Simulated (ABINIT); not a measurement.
# A GW chain in ABINIT: NaCl (Fm-3m), part 3 of 3

Wanted: ground state, empty states, screening and self-energy for NaCl (Fm-3m).

ABINIT 10.8.3; PBE and many-body steps on it, plane waves. Known limits of the many-body steps: not at the basis limit; coarse k mesh.

So far. Step 4 (Empty states on the mesh, 4×4×4 mesh, 88 bands): On this mesh the gap is 5.150 eV. Step 5 (Screening, 4×4×4 mesh, 80 bands, screening to 136.1 eV): Local fields lower ε∞ by 15 %. On a Γ-centred mesh this coarse the value itself is usually too large, while a short band sum pulls it down.

The database entry behind the starting cell differs from later determinations by our own check (an axis about 0.4 % short against later determinations), so it need not match the best structure at ambient conditions.

### Step 6. Self-energy, 4×4×4 mesh, 80 bands, screening to 136.1 eV

The self-energy is evaluated for the states that the input lists, and the levels follow from it, in one-shot runs by the linearised quasiparticle equation.

This step: G0W0 on PBE, plane waves, norm-conserving pseudopotentials.

run.abi reads:

```
acell 3*1.0 Angstrom
rprim 
  0.000000000000 2.810000000000 2.810000000000
  2.810000000000 0.000000000000 2.810000000000
  2.810000000000 2.810000000000 0.000000000000
ntypat 2
znucl 11 17
natom 2
typat 1 2
xred 
  0.000000000000 0.000000000000 0.000000000000
  0.500000000000 0.500000000000 0.500000000000
pp_dirpath "pseudos"
pseudos "Na.upf, Cl.upf"
ecut 38
ngkpt 4 4 4
nshiftk 1
shiftk 0 0 0
kptopt 1
chksymbreak 0
istwfk *1
occopt 1
irdwfk 1
optdriver 4
nband 80
gwcalctyp 0
ecutsigx 38
symsigma 1
nkptgw 1
kptgw 
  0.0000000000 0.0000000000 0.0000000000
bdgw 
  6 12
ecuteps 5
irdscr 1
ppmodel 1
indata_prefix "in"
outdata_prefix "out"
tmpdata_prefix "tmp"
```

Launch:

```console
OMP_NUM_THREADS=1 mpirun -n 8 abinit run.abi > log
```

Numbers of over 12 decimals in the logs are rounded to 6 here.

Log:

```text
.Version 10.8.3 of ABINIT. v10.8.2 released Aug 2026.

 Symmetries : space group Fm -3 m (#225); Bravais cF (face-center cubic)
[... echo of the input left out ...]
== DATASET  1 ==================================================================
-   mpi_nproc: 8, omp_nthreads: 1 (-1 if OMP is not activated)

--- !DatasetInfo
iteration_state: {dtset: 1, }
dimensions: {natom: 2, nkpt: 8, mband: 80, nsppol: 1, nspinor: 1, nspden: 1, mpw: 3383, }
cutoff_energies: {ecut:  38.0, pawecutdg:  -1.0, }
electrons: {nelect:   1.60000000E+01, charge:   0.00000000E+00, occopt:   1.00000000E+00, tsmear:   1.00000000E-02, }

 SIGMA: Calculation of the GW corrections

 Based on a program developped by R.W. Godby, V. Olevano, G. Onida, and L. Reining.
 Incorporated in ABINIT by V. Olevano, G.-M. Rignanese, and M. Torrent.
.Using double precision arithmetic ; gwpc =  8

[... cell and pseudopotentials left out ...]
--------------------------------------------------------------------------------

 ==== K-mesh for the wavefunctions ====
 Number of points in the irreducible wedge :     8
[... list of points left out ...]
 Together with 48 symmetry operations and time-reversal symmetry
 yields    64 points in the full Brillouin Zone.

 ==== Q-mesh for screening function ====
 Number of points in the irreducible wedge :     8
[... list of points left out ...]
 Together with 48 symmetry operations and time-reversal symmetry
 yields    64 points in the full Brillouin Zone.

 vcoul_init : cutoff-mode = AUXILIARY_FUNCTION
 q-points for optical limit:   1
     1)      0.000010    0.000020    0.000030
 setmesh: FFT mesh size selected  =    45x   45x   45
          total number of points  =        91125

 Number of electrons calculated from density =   16.0000; Expected =   16.0000
 average of density, n =  0.053429
 r_s =    1.6471
 omega_plasma =   22.2968 [eV]

 === KS Band Gaps ===
  >>>> For spin  1
   Minimum direct gap =   5.1497 [eV], located at k-point      :   0.0000  0.0000  0.0000
   Fundamental gap    =   5.1497 [eV], Top of valence bands at :   0.0000  0.0000  0.0000
                                       Bottom of conduction at :   0.0000  0.0000  0.0000
 SIGMA fundamental parameters:
 PLASMON POLE MODEL  1
 number of plane-waves for SigmaX                 3383
 number of plane-waves for SigmaC and W            169
 number of plane-waves for wavefunctions          3383
 number of bands                                    80
 number of independent spin polarizations            1
 number of spinorial components                      1
 number of k-points in IBZ                           8
 number of q-points in IBZ                           8
 number of symmetry operations                      48
 number of k-points in BZ                           64
 number of q-points in BZ                           64
 number of frequencies for dSigma/dE                 9
 frequency step for dSigma/dE [eV]                0.25
 number of omega for Sigma on real axis              0
 max omega for Sigma on real axis  [eV]           0.00
 zcut for avoiding poles [eV]                     0.10

 EPSILON^-1 parameters (SCR file):
 dimension of the eps^-1 matrix on file            169
 dimension of the eps^-1 matrix used               169
 number of plane-waves for wavefunctions          3383
 number of bands                                    80
 number of q-points in IBZ                           8
 number of frequencies                               2
 number of real frequencies                          1
 number of imag frequencies                          1

 matrix elements of self-energy operator (all in [eV])

 Perturbative Calculation

--- !SelfEnergy_ee
iteration_state: {dtset: 1, }
kpoint     : [   0.000,    0.000,    0.000, ]
spin       : 1
KS_gap     :    5.150
QP_gap     :    7.987
Delta_QP_KS:    2.837
data: !SigmaeeData |
     Band     E0 <VxcDFT>   SigX SigC(E0)      Z dSigC/dE  Sig(E)    E-E0       E
        6  -0.539 -14.493 -18.927   2.045   0.812  -0.231 -16.433  -1.940  -2.478
        7  -0.539 -14.493 -18.927   2.045   0.812  -0.231 -16.433  -1.940  -2.478
        8  -0.539 -14.493 -18.927   2.045   0.812  -0.231 -16.433  -1.940  -2.478
        9   4.611  -8.178  -4.163  -2.977   0.865  -0.157  -7.280   0.898   5.509
       10  10.523  -8.376  -3.599  -3.177   0.861  -0.162  -6.999   1.377  11.901
       11  10.523  -8.376  -3.599  -3.177   0.861  -0.162  -6.999   1.377  11.901
       12  10.523  -8.376  -3.599  -3.177   0.861  -0.162  -6.999   1.377  11.901

== END DATASET(S) ==============================================================
================================================================================

 -outvars: echo values of variables after computation  --------
           etotal      0.0000000000E+00
            nband          80
             nkpt           8
          spgroup         225
 [... the other variables as echoed above ...]

 Calculation completed.
```

Elapsed: 2.9 s, on 8 MPI ranks of Arm Neoverse V2, shared host; peak memory 0.17 GiB; 22 s of CPU time.

Numbers from this step:

| Item | Value |
| --- | --- |
| G0W0 gap on the points computed | 7.987 eV |
| starting gap on the mesh | 5.150 eV |
| k of the valence top | 0, 0, 0 |
| k of the conduction bottom | 0, 0, 0 |
| Z at the valence top | 0.812 |
| Z at the conduction bottom | 0.865 |
| least direct G0W0 gap on the computed points | 7.987 eV |

The gap on the mesh goes from 5.15 eV to 7.99 eV, a correction of +2.84 eV.

Limits: finite bands, cutoff and mesh; coarse k mesh. v1 is the top filled band, c1 the lowest empty one. Levels before and after the correction, in eV, zero at the valence-band top of each column:

|  | conduction bottom | valence top |
| --- | --- | --- |
| Kohn-Sham | 5.15 | 0.00 |
| G0W0 | 7.99 | 0.00 |

|  | level | energy (eV) |
| --- | --- | --- |
| Kohn-Sham | Γ v3-v1 | 0.000 |
| Kohn-Sham | Γ c1 | 5.150 |
| Kohn-Sham | Γ c2-c4 | 11.062 |
| G0W0 | Γ v3-v1 | 0.000 |
| G0W0 | Γ c1 | 7.987 |
| G0W0 | Γ c2-c4 | 14.379 |

### Step 7. Where the time went

Times are wall times on 8 MPI ranks of Arm Neoverse V2, shared host, good to a factor of about two.

| step | time | share | memory (GiB) |
| --- | --- | --- | --- |
| ground state | 4.8 s | 15 % | 0.61 |
| bands along the symmetry lines | 7.7 s | 25 % | 0.53 |
| empty states on the mesh | 8.3 s | 27 % | 0.55 |
| screening | 7.4 s | 24 % | 1.2 |
| self-energy | 2.9 s | 9 % | 0.17 |

### Step 8. Results

| Item | Value |
| --- | --- |
| PBE gap | 5.15 eV, direct |
| G0W0 gap on the mesh | 7.99 eV |
| GW settings | 4×4×4 mesh, 80 bands, screening to 136.1 eV, Godby-Needs plasmon pole |
| known limits | not at the basis limit; coarse k mesh |

In words: G0W0 moves the gap on the mesh from 5.15 eV to 7.99 eV (+2.84 eV), with Z of 0.81 and 0.86 at the edges. Local fields lower the RPA ε∞ on this mesh from 2.79 to 2.38; a Γ-centred mesh this coarse tends to raise both, most where the direct gap is narrow, while a short band sum lowers them. Only 1 of the mesh's irreducible points was corrected, so a valley elsewhere could overtake. Bands and cutoff are finite, so the gap is not at the basis limit. The miss can reach some tenths of an eV and take either sign; the mesh is an error of its own. In the G0W0 run levels were corrected at 1 k point alone, so a gap called «on the mesh» is the least over those, and an edge elsewhere would be missed. The 4×4×4 mesh is coarse for this cell, which bears on the long-range parts of exchange and screening.

[Paths, hosts, dates, memory and timing lines, banners, echoed tables and standing remarks are left out of the program output.]

[Logs are printed without paths, hosts, clocks, repeated set-up lines and the standing remarks that a program may print on its own settings, such as how far it seeks lower states.]

[Runs of the session that timed out or met a known fault of the program may be left out.]

[Hosts, paths, dates, database ids (printed as entryN), source tags and the programs' standing remarks are cut or masked in the printed files.]

[G0W0 gaps are taken among the corrected bands and points alone; a level outside them can change the order at an edge.]

[Where the unnamed code stands beside ABINIT at settings called matched, ABINIT's density can come from a denser mesh and the files from another edition; pairs whose starting gaps differed by over 0.03 eV were left out, so agreement reads better than it is.]
